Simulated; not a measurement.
## The self-interstitial O_i (8-fold void) in Al2O3 (R-3c) at charge +1

Aim: the structure, spin and electronic states of O_i (8-fold void) in Al2O3 (R-3c) with charge +1. The model is a cell of 80 host atoms with 1 O put in.

Program: an electronic-structure code. Level of theory: plane-wave PAW DFT, PBEsol and r2SCAN; relaxation and single points of a defect supercell at fixed charge in a uniform background. Results are calculated unless marked as measured.

## (1) Set-up

The cell holds 81 atoms: 32 Al and 49 O. Cell: a = 10.280 Å, b = 10.280 Å, c = 10.280 Å, α = 55.3°, β = 55.3°, γ = 55.3°. It derives from Al2O3 (space group R-3c). Nearest the centre at fractional (0.495, 0.496, 0.009): O81 at 0.00 Å, Al63 at 1.93 Å, Al12 at 1.93 Å, O47 at 1.93 Å, O10 at 1.93 Å, O59 at 1.98 Å, O28 at 1.99 Å, O75 at 2.04 Å. The cell carries charge +1.

Screening for the image-charge correction: ε∞ = (3.30, 3.30, 3.26), ε0 = (9.72, 9.72, 11.81), from a response run on this crystal (DFPT, PBEsol) at that run's own cell.

The cell's shortest repeat is 9.5 Å.

The total moment is held at 1 μB.

## (2) Relaxing the atoms, PBEsol

Each atom starts 0.05 Å or so off its site in a random direction. Forces are taken at one point at (¼, ¼, ¼). The cell holds 1 electron fewer than the neutral one, with a uniform background that keeps it neutral on the whole. The electron count is odd, so at least one spin is unpaired; this run locks the moment at 1 μB.

File qp1_M1.relax/input.yaml:

```yaml
crystal:
  lattice:
    - [4.77386743, 2.75619364, 8.67653806]
    - [-4.77386743, 2.75619364, 8.67653806]
    - [0.0, -5.51238729, 8.67653806]
  atoms:
    - { symbol: Al, position: [0.32396044, 0.32396044, 0.32396044] }
    - { symbol: Al, position: [0.42603956, 0.42603956, 0.42603956] }
    - { symbol: Al, position: [0.07396044, 0.07396044, 0.07396044] }
    - { symbol: Al, position: [0.17603956, 0.17603956, 0.17603956] }
    - { symbol: O, position: [0.22207012, 0.02792988, 0.375] }
    - { symbol: O, position: [0.47207012, 0.125, 0.27792988] }
    - { symbol: O, position: [0.02792988, 0.375, 0.22207012] }
    - { symbol: O, position: [0.375, 0.22207012, 0.02792988] }
    - { symbol: O, position: [0.125, 0.27792988, 0.47207012] }
    - { symbol: O, position: [0.27792988, 0.47207012, 0.125] }
    - { symbol: Al, position: [0.32396044, 0.32396044, 0.82396044] }
    - { symbol: Al, position: [0.42603956, 0.42603956, 0.92603956] }
    - { symbol: Al, position: [0.07396044, 0.07396044, 0.57396044] }
    - { symbol: Al, position: [0.17603956, 0.17603956, 0.67603956] }
    - { symbol: O, position: [0.22207012, 0.02792988, 0.875] }
    - { symbol: O, position: [0.47207012, 0.125, 0.77792988] }
    - { symbol: O, position: [0.02792988, 0.375, 0.72207012] }
    - { symbol: O, position: [0.375, 0.22207012, 0.52792988] }
    - { symbol: O, position: [0.125, 0.27792988, 0.97207012] }
    - { symbol: O, position: [0.27792988, 0.47207012, 0.625] }
    - { symbol: Al, position: [0.32396044, 0.82396044, 0.32396044] }
    - { symbol: Al, position: [0.42603956, 0.92603956, 0.42603956] }
    - { symbol: Al, position: [0.07396044, 0.57396044, 0.07396044] }
    - { symbol: Al, position: [0.17603956, 0.67603956, 0.17603956] }
    - { symbol: O, position: [0.22207012, 0.52792988, 0.375] }
    - { symbol: O, position: [0.47207012, 0.625, 0.27792988] }
    - { symbol: O, position: [0.02792988, 0.875, 0.22207012] }
    - { symbol: O, position: [0.375, 0.72207012, 0.02792988] }
    - { symbol: O, position: [0.125, 0.77792988, 0.47207012] }
    - { symbol: O, position: [0.27792988, 0.97207012, 0.125] }
    - { symbol: Al, position: [0.32396044, 0.82396044, 0.82396044] }
    - { symbol: Al, position: [0.42603956, 0.92603956, 0.92603956] }
    - { symbol: Al, position: [0.07396044, 0.57396044, 0.57396044] }
    - { symbol: Al, position: [0.17603956, 0.67603956, 0.67603956] }
    - { symbol: O, position: [0.22207012, 0.52792988, 0.875] }
    - { symbol: O, position: [0.47207012, 0.625, 0.77792988] }
    - { symbol: O, position: [0.02792988, 0.875, 0.72207012] }
    - { symbol: O, position: [0.375, 0.72207012, 0.52792988] }
    - { symbol: O, position: [0.125, 0.77792988, 0.97207012] }
    - { symbol: O, position: [0.27792988, 0.97207012, 0.625] }
    - { symbol: Al, position: [0.82396044, 0.32396044, 0.32396044] }
    - { symbol: Al, position: [0.92603956, 0.42603956, 0.42603956] }
    - { symbol: Al, position: [0.57396044, 0.07396044, 0.07396044] }
    - { symbol: Al, position: [0.67603956, 0.17603956, 0.17603956] }
    - { symbol: O, position: [0.72207012, 0.02792988, 0.375] }
    - { symbol: O, position: [0.97207012, 0.125, 0.27792988] }
    - { symbol: O, position: [0.52792988, 0.375, 0.22207012] }
    - { symbol: O, position: [0.875, 0.22207012, 0.02792988] }
    - { symbol: O, position: [0.625, 0.27792988, 0.47207012] }
    - { symbol: O, position: [0.77792988, 0.47207012, 0.125] }
    - { symbol: Al, position: [0.82396044, 0.32396044, 0.82396044] }
    - { symbol: Al, position: [0.92603956, 0.42603956, 0.92603956] }
    - { symbol: Al, position: [0.57396044, 0.07396044, 0.57396044] }
    - { symbol: Al, position: [0.67603956, 0.17603956, 0.67603956] }
    - { symbol: O, position: [0.72207012, 0.02792988, 0.875] }
    - { symbol: O, position: [0.97207012, 0.125, 0.77792988] }
    - { symbol: O, position: [0.52792988, 0.375, 0.72207012] }
    - { symbol: O, position: [0.875, 0.22207012, 0.52792988] }
    - { symbol: O, position: [0.625, 0.27792988, 0.97207012] }
    - { symbol: O, position: [0.77792988, 0.47207012, 0.625] }
    - { symbol: Al, position: [0.82396044, 0.82396044, 0.32396044] }
    - { symbol: Al, position: [0.92603956, 0.92603956, 0.42603956] }
    - { symbol: Al, position: [0.57396044, 0.57396044, 0.07396044] }
    - { symbol: Al, position: [0.67603956, 0.67603956, 0.17603956] }
    - { symbol: O, position: [0.72207012, 0.52792988, 0.375] }
    - { symbol: O, position: [0.97207012, 0.625, 0.27792988] }
    - { symbol: O, position: [0.52792988, 0.875, 0.22207012] }
    - { symbol: O, position: [0.875, 0.72207012, 0.02792988] }
    - { symbol: O, position: [0.625, 0.77792988, 0.47207012] }
    - { symbol: O, position: [0.77792988, 0.97207012, 0.125] }
    - { symbol: Al, position: [0.82396044, 0.82396044, 0.82396044] }
    - { symbol: Al, position: [0.92603956, 0.92603956, 0.92603956] }
    - { symbol: Al, position: [0.57396044, 0.57396044, 0.57396044] }
    - { symbol: Al, position: [0.67603956, 0.67603956, 0.67603956] }
    - { symbol: O, position: [0.72207012, 0.52792988, 0.875] }
    - { symbol: O, position: [0.97207012, 0.625, 0.77792988] }
    - { symbol: O, position: [0.52792988, 0.875, 0.72207012] }
    - { symbol: O, position: [0.875, 0.72207012, 0.52792988] }
    - { symbol: O, position: [0.625, 0.77792988, 0.97207012] }
    - { symbol: O, position: [0.77792988, 0.97207012, 0.625] }
    - { symbol: O, position: [0.494839, 0.495925, 0.009237] }
  host:
    repeats: [2, 2, 2]
    atoms:
      - { symbol: Al, position: [0.64792089, 0.64792089, 0.64792089] }
      - { symbol: Al, position: [0.85207911, 0.85207911, 0.85207911] }
      # ... 8 more atoms of the perfect host
total_charge: 1
basis:
  ecutwfc: 420
  xc_grid: 2
hamiltonian:
  xc: pbesol
kpoints:
  mp_grid: { grid: [1, 1, 1], shift: [0.25, 0.25, 0.25] }
magnetization:
  spin_polarized: true
  initial_magnetization: 1
  spin_locking: { lock_magnetization: hard }
scf:
  occupations: { method: fixed }
  max_iter: 80
output:
  forces: true
  charged_corrections:
    epsilon: [3.3, 3.3, 3.26]
    static_epsilon: [9.72, 9.72, 11.81]
    defect_position: [0.494839, 0.495925, 0.009237]
relax:
  f_tol: 0.02
  max_steps: 80
  random_displacement: { amplitude: 0.05, seed: 7959 }
checkpoint:
  write: "../qp1_M1.relax.run"
  compress: false
  write_wavefunctions: true
  write_every: 100000
```

Run with:

```
dft run input.yaml --threads 8 --pin off --max-ram 22609MiB --backend cpu --events-out ev --progress --plain --runs-dir out
```

Numbers of over 12 decimals in the logs are rounded to 6 here.

The log of the run:

```text
[... repeated set-up lines and file paths are left out, and long positions are rounded to six places ...]
Engine: dft, aarch64-unknown-linux-gnu
Pseudopotentials: kind: paw
Pseudopotential: Al, paw, valence charge 3, recommended cutoff 420 eV (normal), Al.paw
Pseudopotential: O, paw, valence charge 6, recommended cutoff 420 eV (normal), O.paw
Functional definition: PBEsol
  exchange = pbesol_x
  correlation = pbesol_c
Crystal: 81 atoms, lattice volume = 684.980 Å³
Basis set: ecut = 420 eV, 13367 PW (Γ), exchange–correlation on 144×144×144 points (8 copies of the dense FFT grid, shifted against one another)
Bands: 276, of which v1, the nominal top of the filled ones, is band 195 counted from 1 (194 counted from 0)
Symmetry: 1 space group operations
k-points: 1
Non-local potential: Al, projectors of the file, l = 0: 2, l = 1: 2, l = 2: 1
Non-local potential: O, projectors of the file, l = 0: 2, l = 1: 2, l = 2: 1
PAW form: soft (Blöchl's): semilocal exchange-correlation on the pseudo side does not see the compensation charge
PAW frozen core: Al, regenerated for the run's functional, and the local potential with it (the file was generated under x = pbe(κ = 0.804, μ = 0.219515), c = pbe(β = 0.066725))
PAW frozen core: O, regenerated for the run's functional, and the local potential with it (the file was generated under x = pbe(κ = 0.804, μ = 0.219515), c = pbe(β = 0.066725))
PAW one-centre angular grid: Al, 110 points (default); XC on 64 Gauss nodes
PAW one-centre angular grid: O, 110 points (default); XC on 64 Gauss nodes
Initial density: superposition of atomic densities (chi_scale 0.1, normalization cell, long waves kept (reshape's long-wave potential 0.19 eV rms))
Starting moments: Σ|m| = 1 μB on 81 of 81 sites
Initial wavefunctions: pseudopotential atomic-orbital guess
Functional: x = pbesol(κ = 0.804, μ = 0.123457), c = pbesol(β = 0.046)
SCF iter   1: F=—  HF=-44420.695383 eV  |F-HF|=—  |Δ(HF+E_count)|=         —  Δρ=6.63e-2 (↑6.29e-2 ↓6.63e-2)  dr2=1.09e2  dr2_m=9.11e-1  M=1.000 μB ∫|m|=1.026 μB  β_m=0.30  ethr=3.10e-3  ⟨swp⟩=5.0  Hψ=1662  notcnv=0  defer=158
preconditioner: auto → Resta (q_TF=auto, 2.483 Å⁻¹)  ε∞=3.3  [insulator: Δε(μ)=0.273 eV  Ē_g=18.330 eV  n_scr=174 (ndim 8)  ℏωp=28.0 eV  f_vac=0.000  ε∞_Penn≈3.3]
spin=Collinear: Resta preconditioning applied to the charge; magnetization (m = ρ↑ − ρ↓) channel mixes plain (no charge-response kernel on spin).
SCF iter   2: F=—  HF=-44395.931722 eV  |F-HF|=—  |Δ(HF+E_count)|=    2.48e1  Δρ=3.11e-2 (↑3.11e-2 ↓3.08e-2)  dr2=2.48e1  dr2_m=3.42e-1  M=1.000 μB ∫|m|=1.038 μB  β_m=0.42  ethr=3.10e-3  ⟨swp⟩=3.0  Hψ=940  notcnv=0  defer=159
SCF iter   3: F=—  HF=-44389.387071 eV  |F-HF|=—  |Δ(HF+E_count)|=    6.54e0  Δρ=1.58e-2 (↑1.54e-2 ↓1.58e-2)  dr2=3.37e0  dr2_m=1.02e-1  M=1.000 μB ∫|m|=1.115 μB  β_m=0.56  ethr=3.10e-3  ⟨swp⟩=2.0  Hψ=857  notcnv=0  defer=159
SCF iter   4: F=—  HF=-44389.375827 eV  |F-HF|=—  |Δ(HF+E_count)|=   1.12e-2  Δρ=1.51e-2 (↑1.51e-2 ↓1.48e-2)  dr2=4.27e0  dr2_m=2.60e-2  M=1.000 μB ∫|m|=1.150 μB  β_m=0.48  ethr=8.67e-4  ⟨swp⟩=3.0  Hψ=877  notcnv=0  defer=159
SCF iter   5: F=—  HF=-44388.794741 eV  |F-HF|=—  |Δ(HF+E_count)|=   5.81e-1  Δρ=4.79e-3 (↑2.75e-3 ↓4.79e-3)  dr2=1.87e-1  dr2_m=3.40e-2  M=1.000 μB ∫|m|=1.375 μB  β_m=0.45  ethr=8.67e-4  ⟨swp⟩=2.5  Hψ=865  notcnv=0  defer=159
SCF iter   6: F=—  HF=-44388.805387 eV  |F-HF|=—  |Δ(HF+E_count)|=   1.06e-2  Δρ=4.71e-3 (↑4.71e-3 ↓1.96e-3)  dr2=4.73e-2  dr2_m=6.14e-2  M=1.000 μB ∫|m|=1.571 μB  β_m=0.73  ethr=4.80e-5  ⟨swp⟩=2.0  Hψ=742  notcnv=0  defer=159
SCF iter   7: F=—  HF=-44388.854851 eV  |F-HF|=—  |Δ(HF+E_count)|=   4.95e-2  Δρ=5.33e-3 (↑4.11e-3 ↓5.33e-3)  dr2=4.14e-2  dr2_m=1.20e-1  M=1.000 μB ∫|m|=1.944 μB  β_m=0.73  ethr=1.22e-5  ⟨swp⟩=3.0  Hψ=793  notcnv=0  defer=159
SCF iter   8: F=-44388.842406 eV  HF=-44388.967110 eV  |F-HF|=1.25e-1  |Δ(HF+E_count)|=   1.12e-1  Δρ=3.48e-3 (↑2.15e-3 ↓3.48e-3)  dr2=1.45e-1  dr2_m=1.28e-2  M=1.000 μB ∫|m|=2.211 μB  β_m=0.82  ethr=1.07e-5  ⟨swp⟩=4.0  Hψ=798  notcnv=0  defer=159
SCF iter   9: F=-44388.829567 eV  HF=-44388.965750 eV  |F-HF|=1.36e-1  |Δ(HF+E_count)|=   1.36e-3  Δρ=2.77e-3 (↑2.77e-3 ↓2.53e-3)  dr2=1.51e-1  dr2_m=5.05e-3  M=1.000 μB ∫|m|=2.307 μB  β_m=0.66  ethr=1.07e-5  ⟨swp⟩=4.0  Hψ=970  notcnv=0  defer=159
SCF iter  10: F=-44388.925400 eV  HF=-44388.943995 eV  |F-HF|=1.86e-2  |Δ(HF+E_count)|=   2.18e-2  Δρ=1.39e-3 (↑8.65e-4 ↓1.39e-3)  dr2=2.19e-2  dr2_m=1.77e-3  M=1.000 μB ∫|m|=2.244 μB  β_m=0.68  ethr=1.07e-5  ⟨swp⟩=3.0  Hψ=796  notcnv=0  defer=159
SCF iter  11: F=-44388.937180 eV  HF=-44388.940206 eV  |F-HF|=3.03e-3  |Δ(HF+E_count)|=   3.79e-3  Δρ=9.92e-4 (↑2.96e-4 ↓9.92e-4)  dr2=4.59e-3  dr2_m=1.73e-3  M=1.000 μB ∫|m|=2.223 μB  β_m=0.84  ethr=5.62e-6  ⟨swp⟩=2.0  Hψ=789  notcnv=0  defer=158
SCF iter  12: F=-44388.939900 eV  HF=-44388.940264 eV  |F-HF|=3.64e-4  |Δ(HF+E_count)|=   5.86e-5  Δρ=2.08e-4 (↑1.94e-4 ↓2.08e-4)  dr2=4.89e-4  dr2_m=7.49e-5  M=1.000 μB ∫|m|=2.231 μB  β_m=0.92  ethr=1.18e-6  ⟨swp⟩=2.0  Hψ=866  notcnv=0  defer=157
[...]
relax step   9: F+E_penalty+E_count = -44393.48040426 eV  Δ(F+E_penalty+E_count) = -2.253e-1 eV  max|allowed force component| = 4.384e-1 eV/Å  Δτ_max = 0.2000 Å  (7 SCF iters, dr2 threshold 1.00e-4 eV, accepted)
relax step  10: F+E_penalty+E_count = -44393.37648258 eV  Δ(F+E_penalty+E_count) = +1.039e-1 eV  max|allowed force component| = 1.043e0 eV/Å  Δτ_max = 0.2000 Å  (8 SCF iters, dr2 threshold 2.96e-5 eV, rejected (line search))
relax step  11: F+E_penalty+E_count = -44393.50582497 eV  Δ(F+E_penalty+E_count) = -2.542e-2 eV  max|allowed force component| = 3.743e-1 eV/Å  Δτ_max = 0.0865 Å  (10 SCF iters, accepted)
relax step  12: F+E_penalty+E_count = -44393.51531169 eV  Δ(F+E_penalty+E_count) = -9.487e-3 eV  max|allowed force component| = 6.390e-2 eV/Å  Δτ_max = 0.0186 Å  (5 SCF iters, dr2 threshold 2.16e-5 eV, accepted)
relax step  13: F+E_penalty+E_count = -44393.51571335 eV  Δ(F+E_penalty+E_count) = -4.017e-4 eV  max|allowed force component| = 3.353e-2 eV/Å  Δτ_max = 0.0040 Å  (6 SCF iters, accepted)
[...]
relax step  14: F+E_penalty+E_count = -44393.51572830 eV  Δ(F+E_penalty+E_count) = -1.495e-5 eV  max|allowed force component| = 1.301e-2 eV/Å  Δτ_max = 0.0022 Å  (6 SCF iters, accepted)
NSCF: frozen V_eff on 1 k-points
the band table was solved once a step of the walk had ended and its energy, with any forces and stress, was formed, with the checks that follow a solve (2820 applications of the Hamiltonian). They found nothing against the state; [...]
SCF converged after 6 iterations
Stability checked in part: among states of this total moment the steps that led to this state did not find it unstable. No probe was made; neither looks for a lower state of another moment (fixed_total_moment; see scf.lower_state_search)
Magnetization: 1.0000 μB (195.0000 up, 194.0000 down)
Absolute magnetization: 1.0866 μB (∫|ρ↑−ρ↓|, with the PAW one-centre terms)
Spin contamination: 0.0016 ħ² per cell (⟨S²⟩ above its minimum at these occupations)
Per-site moments (μB) at R_I (Å): [(0.00102311, 0.756808), (6.627032545844888e-6, 0.761433), (-1.286540791228915e-5, 0.765696), [... 78 left out ...]
Free energy (F): -44393.515728 eV
Harris-Foulkes:  -44393.515728 eV  (|F-HF|=2.08e-8)
Internal energy: -44393.515728 eV  (E = F + TS)
E sigma→0 (E₀):  -44393.515728 eV
Fermi energy:    7.844095 (↑ 7.812808, ↓ 7.844095) eV
--- Per-component energies (eV) ---
  E_band       = 483.177641
  E_kinetic    = 9597.726134
  E_local      = -16158.283254  (includes V_loc(G=0)·N_el)
  E_nonlocal   = 2662.185545
  E_hartree    = 5952.897810
  E_xc         = -4912.100440
  E_vxc        = -5624.559084  (∫ρ·V_xc dr)
  E_paw        = -22046.432264  (= ΣΔE_a)
  E_vpaw       = -1899.808890  (= ΣTr[D̂ρ^β])
  E_aug_tail   = 0.123358  (compensation charges beyond the density's cutoff)
  E_ewald      = -19491.974174
  E_core_change = 2.341556  (= ΣΔE_core)
  E_smearing   = -0.000000  (= −TS)
  E_closure    = -0.000000  (closes the sum)
  E_deformation_potential = 18.725398  (in the stress; not in F)
  Σ components = -44393.515728   (vs F -44393.515728, Δ=0.00e0)
--- Forces (eV/Å), atoms counted from 1 ---
  atom   1  Al     0.00644188    -0.00364551    -0.00638632
  atom   2  Al    -0.00725956     0.00724613    -0.00228395
  [... 7 atoms left out ...]
  atom  10  O      0.00304442     0.00658951    -0.00627180
  [... 1 atom left out ...]
  atom  12  Al     0.00116484    -0.00629483    -0.00252311
  [... 15 atoms left out ...]
  atom  28  O      0.00637917     0.00761715     0.00501781
  [... 7 atoms left out ...]
  atom  36  O      0.00502754     0.00418208    -0.00144351
  [... 10 atoms left out ...]
  atom  47  O     -0.00003471     0.00148792     0.00044982
  [... 11 atoms left out ...]
  atom  59  O     -0.00329790     0.00116559    -0.00538347
  [... 3 atoms left out ...]
  atom  63  Al     0.00221043     0.00740899     0.00055189
  [... 11 atoms left out ...]
  atom  75  O     -0.00335722     0.00056499     0.00323094
  [... 5 atoms left out ...]
  atom  81  O     -0.00519057    -0.00904041     0.00165374
  max |Σ_I F_I| component: 4.95e-5 eV/Å
--- Charged-cell corrections in eV (Makov–Payne, q = +1.000 e, ε = [9.720, 9.720, 11.810]) ---
  F (periodic)     = -44393.515728  (uncorrected; the corrections below are reported, never added to it)
  E_corr1          = +0.227441  (monopole, q²α_M/2ε̄L, of the cell on which ε is isotropic)
  F Makov-Payne    = -44393.288287  (F + E_corr1; no measured alignment; for a localised charge, not one spread in a band: unchecked)
  no potential alignment in this run, which stands beside a crystal: run the host's input off dft write-host-input, and read the two finished runs by dft place-levels (neither reads a slab, a wire or a sheet, whose cell leaves a vacuum)
--- Band table (eV) ---
  k-point 0 ↑: bands = ["-16.0132", "-11.3667", "-10.8732", "-10.5479", [... 268 left out ...] "20.6952", "20.7390", "20.7873", "20.8275"]
  k-point 0 ↓: bands = ["-15.6262", "-11.3558", "-10.8587", "-10.5141", [... 268 left out ...] "20.7034", "20.7462", "20.7945", "20.8350"]
--- Relaxed structure (14 steps of the walk, 13 accepted, 0 SCFs on fresh bases) ---
  F+E_penalty+E_count = -44393.51572830 eV   max|allowed force component| = 1.301e-2 eV/Å
  atoms:
    - { symbol: Al, position: [0.327166, 0.312272, 0.348403] }
    - { symbol: Al, position: [0.430086, 0.428163, 0.428963] }
    [... 7 atoms left out ...]
    - { symbol: O, position: [0.248760, 0.465953, 0.164737] }
    [... 1 atom left out ...]
    - { symbol: Al, position: [0.449089, 0.418995, 0.885574] }
    [... 15 atoms left out ...]
    - { symbol: O, position: [0.370689, 0.723808, 0.033862] }
    [... 7 atoms left out ...]
    - { symbol: O, position: [0.477858, 0.631120, 0.760315] }
    [... 10 atoms left out ...]
    - { symbol: O, position: [0.531181, 0.369056, 0.233222] }
    [... 11 atoms left out ...]
    - { symbol: O, position: [0.638088, 0.269081, 0.959934] }
    [... 3 atoms left out ...]
    - { symbol: Al, position: [0.572961, 0.572276, 0.076715] }
    [... 11 atoms left out ...]
    - { symbol: O, position: [0.719096, 0.527015, 0.876627] }
    [... 5 atoms left out ...]
    - { symbol: O, position: [0.404439, 0.472956, 0.043945] }
```

Run time: 2.6 min. Hardware: 8 threads of Arm Neoverse V2, shared host; peak memory 2.4 GiB.

Step by step:

| step | energy less that of the first step (eV) | largest force component (eV/Å) |
| --- | --- | --- |
| 1 | 0.0000 | 2.6276 |
| 2 | -1.9759 | 1.4583 |
| 3 | -2.9947 | 0.3793 |
| 4 | -3.0295 | 0.1895 |
| 5 | -3.1649 | 0.8808 |
| 6 | -3.3815 | 1.4452 |
| 7 | -3.7253 | 2.0624 |
| 8 | -4.3148 | 1.1165 |
| 9 | -4.5401 | 0.4384 |
| 10 | -4.4362 | 1.0433 |
| 11 | -4.5655 | 0.3743 |
| 12 | -4.5750 | 0.0639 |
| 13 | -4.5754 | 0.0335 |
| 14 | -4.5754 | 0.0130 |

Relaxation step 10 was tried and not accepted.

The atoms that moved most (Å, from the sites as typed, ahead of the random displacement, the mean shift of all atoms taken out):

```csv
atom,dx,dy,dz,length
O81,-0.323,-0.502,-0.685,0.908
Al12,0.143,0.269,-0.214,0.372
O10,-0.111,-0.315,0.036,0.336
Al1,0.070,-0.157,0.136,0.219
O57,0.020,0.141,-0.087,0.167
O59,0.104,0.080,-0.071,0.149
Al24,-0.086,-0.060,0.097,0.143
O36,-0.002,0.131,-0.052,0.141
```

The largest force component ends at 0.0130 eV/Å, within the tolerance of 0.02 eV/Å. The energy fell by 4.58 eV, counted from the randomly displaced start.

Neighbours of O81 at the end:

| atom | distance (Å) |
| --- | --- |
| O10 | 1.370 |
| Al12 | 1.748 |
| O59 | 2.209 |
| O36 | 2.284 |
| O28 | 2.345 |
| O47 | 2.358 |
| Al1 | 2.437 |
| Al24 | 2.528 |

Among the atoms that came to bonding distance: O10–O81 1.37 Å (from 1.93).

(Continued in part 2 of 3.)

[Logs are printed without paths, hosts, clocks, repeated set-up lines and the standing remarks that a program may print on its own settings, such as how far it seeks lower states.]

[Hosts, paths, dates, database ids (printed as entryN), source tags and the programs' standing remarks are cut or masked in the printed files.]

[A defect's name tells the site on which it was built; relaxed atoms can leave that site.]

[For some hosts the program warned that the k-mesh of the response run may be too coarse for force constants and the static dielectric constant; such warnings are not shown here.]
